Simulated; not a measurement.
# Ewald energy and pressure of the tantalum pseudo-ions from the ion-sphere model

The output of a plane-wave calculation on body-centred cubic tantalum lists an Ewald energy that dwarfs any binding energy. An estimate by hand shows whether its size is right for the ionic charge and the volume, and how strongly this one term pulls the crystal together. The first attempt below contains an error, which a check exposes and which is then corrected.

## Point ions in a uniform background

In a periodic crystal the ion-ion, ion-electron and electron-electron energies each diverge in their average part, the term with $G=0$. For a neutral cell these divergences cancel, and the code drops them. What is left of the ion-ion term is the energy of point charges $Ze$ in a uniform background of opposite charge.

The approximation is to replace the Wigner-Seitz cell of the lattice by a sphere of the same volume $V_a$, with radius $r_s$. Each sphere is neutral and spherically symmetric, so it has no field outside itself, and the spheres are taken not to interact. The energy per atom is then the attraction $E_1$ between the ion and its own background, plus the self-energy $E_2$ of that background.

| quantity | symbol | value | unit | origin |
| --- | --- | --- | --- | --- |
| volume an atom | $V_a$ | 18.084 | Å³ | computed [1] |
| valence charge of the Ta pseudo-ion | $Z$ | 13 | e | property of the data set used in the run |

[1] Computed: unnamed code, plane-wave PAW DFT, r2SCAN; relaxation of a reference phase for chemical potentials.

Constants: $e^2/4\pi\varepsilon_0$ = 14.4 eV Å; 160.22 GPa per eV/Å³.

The volume is a computed one, from the relaxation listed below; the starting structure came from the Crystallography Open Database. The charge of 13 counts the five 5d and 6s electrons and the eight of the 5s and 5p shells.

The runs behind the computed values (settings):

| task | program | k mesh | cutoff | occupations | volume an atom (Å³) |
| --- | --- | --- | --- | --- | --- |
| relaxation | unnamed code | 16×16×16 | 500 eV | fermi-dirac 0.05 eV | 18.084 |

## First attempt

The radius follows from the volume:

$$r_s=\left(\frac{3V_a}{4\pi}\right)^{1/3}=\left(\frac{3\times18.084\ \text{Å}^3}{4\pi}\right)^{1/3}=1.6283\ \text{Å}$$

The potential at the centre of a uniformly charged sphere is $3/2$ times that at its surface, so the attraction is

$$E_1=-\frac32\,\frac{Z^2e^2}{4\pi\varepsilon_0 r_s}=-1.5\times\frac{13^2\times14.400\ \text{eV Å}}{1.6283\ \text{Å}}=-2241.8\ \text{eV}$$

The self-energy of a uniform sphere carries the factor $3/5$. Each pair of charge elements in the background must be counted only once, so half of this is taken:

$$E_2=\frac12\times\frac35\,\frac{Z^2e^2}{4\pi\varepsilon_0 r_s}=0.3\times\frac{13^2\times14.400\ \text{eV Å}}{1.6283\ \text{Å}}=448.37\ \text{eV}$$

The sum is

$$E=-2241.8\ \text{eV}+448.4\ \text{eV}=-1793.4\ \text{eV}$$

## A check by building the sphere

In units of $Z^2e^2/4\pi\varepsilon_0 r_s$, this result has the coefficient $-1.5+0.3=-1.2$. The same coefficient can be found in a way that leaves no room for double counting. Put the ion in place and add the background in thin shells, from the inside outwards. A shell at radius $r$ carries the charge $-3Ze\,r^2\,dr/r_s^3$ and feels only the charge already inside it, $Ze(1-r^3/r_s^3)$. The total work is

$$E=-\frac{3Z^2e^2}{4\pi\varepsilon_0 r_s^3}\int_0^{r_s} r\left(1-\frac{r^3}{r_s^3}\right)dr=-3\left(\frac12-\frac15\right)\frac{Z^2e^2}{4\pi\varepsilon_0 r_s}=-\frac{9}{10}\,\frac{Z^2e^2}{4\pi\varepsilon_0 r_s}$$

The coefficient is $-0.9$, not $-1.2$, so the first attempt is wrong.

The two parts of the integral show where. The first gives $-3/2$, in agreement with $E_1$. The second, the repulsion within the background, gives $+3/5$, twice what was used. The factor $3/5$ already counts each pair once, and the extra half removed real repulsion.

## Corrected values

The self-energy of the background is

$$E_2=\frac35\,\frac{Z^2e^2}{4\pi\varepsilon_0 r_s}=0.6\times\frac{13^2\times14.400\ \text{eV Å}}{1.6283\ \text{Å}}=896.74\ \text{eV}$$

and the electrostatic energy per atom becomes

$$E=E_1+E_2=-2241.8\ \text{eV}+896.74\ \text{eV}=-1345.1\ \text{eV}$$

At fixed $Z$ the energy varies as $V_a^{-1/3}$, which gives the pressure

$$P=-\frac{dE}{dV_a}=\frac{E}{3V_a}=\frac{-1345.1\ \text{eV}}{3\times18.084\ \text{Å}^3}\times160.22\ \frac{\text{GPa}}{\text{eV/Å}^3}=-3972\ \text{GPa}$$

The negative sign means that this term pulls the crystal inwards.

## Against the lattice sum

| quantity | by hand | reference | unit | hand value less reference |
| --- | --- | --- | --- | --- |
| electrostatic energy an atom, against the Ewald sum of the run | −1345.1 | −1339.0 (a) | eV | −6.1 (−0.5 %) |

(a) Full calculation, as in [1].

The reference is the Ewald sum of the run, which is the exact electrostatic energy of the same point charges at the same volume. The density functional and the k mesh affect it only through that volume, which both values share. Rounding of the constants matters only in the hundredths of an eV. The miss of 6.1 eV therefore comes from replacing the cell by a sphere.

Its direction is also fixed: for point charges of one kind in a uniform background, the ion-sphere value is a lower bound to the energy. It comes close here because the body-centred cubic cell, a truncated octahedron, is nearly spherical.

## What the number can and cannot tell

The energy varies as $Z^2$, so it depends strongly on which electrons the potential treats as valence. Moving the two 5s electrons into the core would give $Z=11$ and shrink the term by more than a quarter, though the metal would be the same. An error of one per cent in the volume would change the energy by only a third of a per cent, and the pressure by about four thirds.

The model gives every crystal structure the same energy at the same volume. It cannot rank structures or describe resistance to shear, and its miss of several eV is far larger than the energy differences between structures. It would do worse for open structures, whose cells are far from spherical.

Nor is the pressure one that a gauge could read. Many of the valence electrons sit close to their ion, and compact neutral atoms hardly interact electrostatically. The Hartree and ion-electron terms must therefore cancel most of the inward pull, and the kinetic and exchange-correlation energies together balance the rest.

## The next better calculation

The next step is the Ewald sum over the actual lattice, which raises the energy. Under uniform scaling it obeys the same law $P=E/3V_a$, so it also makes the pressure less negative, by roughly 20 GPa. Adding the Hartree and ion-electron terms then gives the whole electrostatic pressure; their joint contribution is positive and far larger than this correction. The pressure of the crystal itself also needs the kinetic and exchange-correlation terms.

The run (cell relaxation, r2SCAN, Ta, 1 atom, k-mesh 16×16×16, cutoff 500 eV) took 4 s on 8 threads of Arm Neoverse N1, shared host.
